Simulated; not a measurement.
# Formation energy and levels of the self-interstitial Al_i (4-fold void) in AlN (F-43m), part 2 of 2

Wanted: the transition levels of a self-interstitial in AlN (F-43m), from a cell of 54 host atoms with 1 Al put in.

Place-levels on r2SCAN runs: charge-transition levels and formation energies with image-charge correction and potential alignment at the atomic sites; PAW set soft_1.

So far. Step 3 (place-levels, r2SCAN): Under r2SCAN the gap is 3.92 eV, (+3/+2) 2.69, (+2/+1) 4.35 (outside the gap), (+1/0) 2.42 eV; the steps are inverted, so the lowest state changes at (+2/0) 3.39 eV.

## (4) The same at the relaxations' own k-points

The relaxations' own energies give the levels at their sampling, for comparison.

levels.relax_mesh.yaml reads:

```yaml
host:
  run: host.relax.run
states: [q0_M1.relax.run, qp1.relax.run, qp2_M1.relax.run, qp3.relax.run]
chemical_potentials:
  Al:
    energy: -540.418346
    dataset: <sha256 of the dataset>
```

Launch:

```sh
$ dft place-levels levels.relax_mesh.yaml -- --threads 4 --pin off --max-ram 7536MiB
```

Numbers of over 12 decimals in the logs are rounded to 6 here.

Output:

```text
(+3/+2) 2.589 eV above the valence edge, 1.281 eV under the conduction edge
(+2/+1) 4.174 eV above the valence edge, in the conduction band; not on the lower envelope
[...]
formation energy of charge +3: +1.813 eV with the Fermi level at the valence edge
formation energy of charge +2: +4.402 eV with the Fermi level at the valence edge
formation energy of charge +1: +8.576 eV with the Fermi level at the valence edge
formation energy of charge 0: +10.985 eV with the Fermi level at the valence edge
  edges by r2scan, gap 3.870 eV; the host is sampled to repeats of 9.27 Å
[... the lines on each state left out ...]
```

Run time: 0.09 s. Hardware: 4 threads of Arm Neoverse V2, shared host.

Levels between neighbouring charges, in eV above the valence top:

|  | gap (eV) | (+3/+2) | (+2/+1) | (+1/0) |
| --- | --- | --- | --- | --- |
| one point at (¼, ¼, ¼) | 3.87 | 2.59 | 4.17 | 2.41 |
| a 2×2×2 shifted mesh | 3.92 | 2.69 | 4.35 | 2.42 |

Going from one point at (¼, ¼, ¼) to a 2×2×2 shifted mesh moves the levels that carry no band-filling term by up to 0.18 eV and formation energies against the elements by up to 0.21 eV.

## (5) place-levels, PBEsol

PBEsol on the same structure is run to see how far the result rests on the functional, though not on the errors that semilocal functionals share.

qp1.pbesol/input.yaml reads:

```yaml
crystal:
  checkpoint: "../qp1.relax.run"
  host: checkpoint
total_charge: 1
basis:
  ecutwfc: 420
  xc_grid: 2
hamiltonian:
  xc: pbesol
  pseudopotentials: { kind: paw, paw: { folder: soft_1 }, xc_functional: pbe }
kpoints:
  mp_grid: { grid: [2, 2, 2], shift: [0.5, 0.5, 0.5] }
scf:
  occupations: { method: fermi_dirac, width: 0.01 }
  max_iter: 100
output:
  forces: true
  eigenvalues: true
  charged_corrections:
    epsilon: 4.64
    static_epsilon: 8.51
    defect_position: [0.25, 0.916667, 0.25]
checkpoint:
  write: "../qp1.pbesol.run"
  compress: false
  write_wavefunctions: false
  write_every: 100000
```

Run time: 16 s. Hardware: 4 threads; peak memory 1.8 GiB.

levels.pbesol.yaml reads:

```yaml
host:
  run: host.pbesol.run
  levels_from: { run: edges.pbesol.run }
states: [q0_M1.pbesol.run, qp1.pbesol.run, qp2_M1.pbesol.run, qp3.pbesol.run]
geometry_from:
  q0_M1.pbesol.run: q0_M1.relax.run
  qp1.pbesol.run: qp1.relax.run
  qp2_M1.pbesol.run: qp2_M1.relax.run
  qp3.pbesol.run: qp3.relax.run
  host.pbesol.run: host.relax.run
chemical_potentials:
  Al:
    energy: -524.554572
    dataset: <sha256 of the dataset>
```

Launch:

```sh
$ dft place-levels levels.pbesol.yaml -- --threads 4 --pin off --max-ram 7536MiB
```

Output:

```text
(+3/+2) 2.438 eV above the valence edge, 0.741 eV under the conduction edge
(+2/+1) 3.738 eV above the valence edge, in the conduction band; not on the lower envelope
[...]
formation energy of charge +3: +1.846 eV with the Fermi level at the valence edge
formation energy of charge +2: +4.284 eV with the Fermi level at the valence edge
formation energy of charge +1: +8.022 eV with the Fermi level at the valence edge
formation energy of charge 0: +10.309 eV with the Fermi level at the valence edge
  edges by pbesol of host.levels_from (edges.pbesol.run), its mesh sampled to repeats of 33.99 Å (the valence edge +0.058 eV and the conduction edge -0.411 eV from those of the host's own run), gap 3.179 eV; the host is sampled to repeats of 18.54 Å
[... the lines on each state left out ...]
```

It took 0.21 s on 4 threads.

Under PBEsol the gap is 3.18 eV, (+3/+2) 2.44, (+2/+1) 3.74 (outside the gap), (+1/0) 2.29 eV; the steps are inverted, so the lowest state changes at (+2/0) 3.01 eV.

## (6) Another choice

The levels are placed again with one choice changed, to see how much they rest on it.

levels.try1.yaml is levels.point.yaml with these lines changed:

```diff
-epsilon: 4.64
-static_epsilon: 8.51
+epsilon: 1.0001
+static_epsilon: 1.0001
```

Launch:

```sh
$ dft place-levels levels.try1.yaml -- --threads 4 --pin off --max-ram 7536MiB
```

Output:

```text
(+3/+2) 0.000 eV above the valence edge (-4.779 eV without the band-filling correction), 3.918 eV under the conduction edge
[...]
(+1/0) 1.304 eV above the valence edge, 2.614 eV under the conduction edge
formation energy of charge +3: +9.771 eV with the Fermi level at the valence edge
formation energy of charge +2: +9.771 eV with the Fermi level at the valence edge
formation energy of charge +1: +9.771 eV with the Fermi level at the valence edge
formation energy of charge 0: +11.075 eV with the Fermi level at the valence edge
vertical +1 to 0: no energy, since no alignment is typed
vertical +2 to 0: no energy, since no alignment is typed
vertical +3 to 0: no energy, since no alignment is typed
  edges by r2scan, gap 3.918 eV; the host is sampled to repeats of 18.54 Å
[... the lines on each state left out ...]
```

Run time: 0.33 s. Hardware: 4 threads of Arm Neoverse V2, shared host.

The change: no screening of the image charge.

Levels in eV above the valence top; the changed ones are not the defect's:

|  | gap (eV) | (+3/+2) | (+2/+1) | (+1/0) |
| --- | --- | --- | --- | --- |
| changed | 3.92 | 0.00 | 0.00 | 1.30 |
| as set up | 3.92 | 2.69 | 4.35 | 2.42 |

The largest shift is 4.35 eV, band-filling terms included.

## (7) Side by side

Levels between neighbouring charges, in eV above each run's own valence top:

|  | gap (eV) | (+3/+2) | (+2/+1) | (+1/0) | CPU time a state at this stage (restarts are quicker than cold starts) |
| --- | --- | --- | --- | --- | --- |
| r2SCAN, 2×2×2 shifted mesh | 3.92 | 2.69 | 4.35 | 2.42 | 4.1 min |
| PBEsol on r2SCAN structures, 2×2×2 shifted mesh | 3.18 | 2.44 | 3.74 | 2.29 | 2.1 min |

## (8) Results

```yaml
gap_of_the_host: 3.92 eV (r2SCAN)
level_plus_3_plus_2: 2.69 eV above the valence top
level_plus_2_plus_1: 4.35 eV above the valence top, past the conduction bottom, not a change between lowest states
level_plus_1_over_0: 2.42 eV above the valence top, not a change between lowest states
level_plus_2_over_0: 3.39 eV above the valence top
lowest_of_the_charges_placed_just_above_the_valence_top_0p02_ev: +3
lowest_of_the_charges_placed_just_below_the_conduction_bottom_0p02_ev: 0
lowest_formation_energy_at_mid_gap_of_the_charges_run_al_rich: 7.49 eV
lowest_formation_energy_at_mid_gap_of_the_charges_run_n_rich: 10.69 eV
```

In words: Of the charges placed (0, +1, +2 and +3), the lowest changes at 2.69 eV (+3/+2) and 3.39 eV (+2/0) above the valence top, in a gap of 3.92 eV. (+3/+2) and (+2/0) lie nearer to a band edge than the share of the finite-size correction in them (1.62 and 0.85 eV), and that correction holds for a localised charge alone. (+2/0) passes over charge +1, which lies 0.96 eV above the two there; a lower structure or spin state of it, if missed, would change that. Charges above +3 and below 0 were not placed, so these runs say nothing of levels that involve them. States placed: +3 at 0 μB; +2 at 1 μB; +1 at 0 μB; 0 at 1 μB. Other spin states or structures, where not listed, weren't placed. Corrections reach 3.3 eV, so the cell is small for these charges and their levels are rough. Going from one point at (¼, ¼, ¼) to a 2×2×2 shifted mesh moves the levels that carry no band-filling term by up to 0.18 eV and formation energies against the elements by up to 0.21 eV. The program doubts the alignment of potentials for at least one state, a sign that the cell is small. Limits: r2SCAN makes the gap too small and tends to spread out bound carriers; where a gas molecule sets a chemical potential or the host's formation energy, its binding is uncorrected; force components of up to 0.21 eV/Å remain in a run at the final settings.

[Logs are printed without paths, hosts, clocks, repeated set-up lines and the standing remarks that a program may print on its own settings, such as how far it seeks lower states.]

[Hosts, paths, dates, database ids (printed as entryN), source tags and the programs' standing remarks are cut or masked in the printed files.]

[Where a table of states has a column of steps, it counts the stored structures, which are thinned; the runs took as many ionic steps or more.]

[A defect's name tells the site on which it was built; relaxed atoms can leave that site.]

[For some hosts the program warned that the k-mesh of the response run may be too coarse for force constants and the static dielectric constant; such warnings are not shown here.]
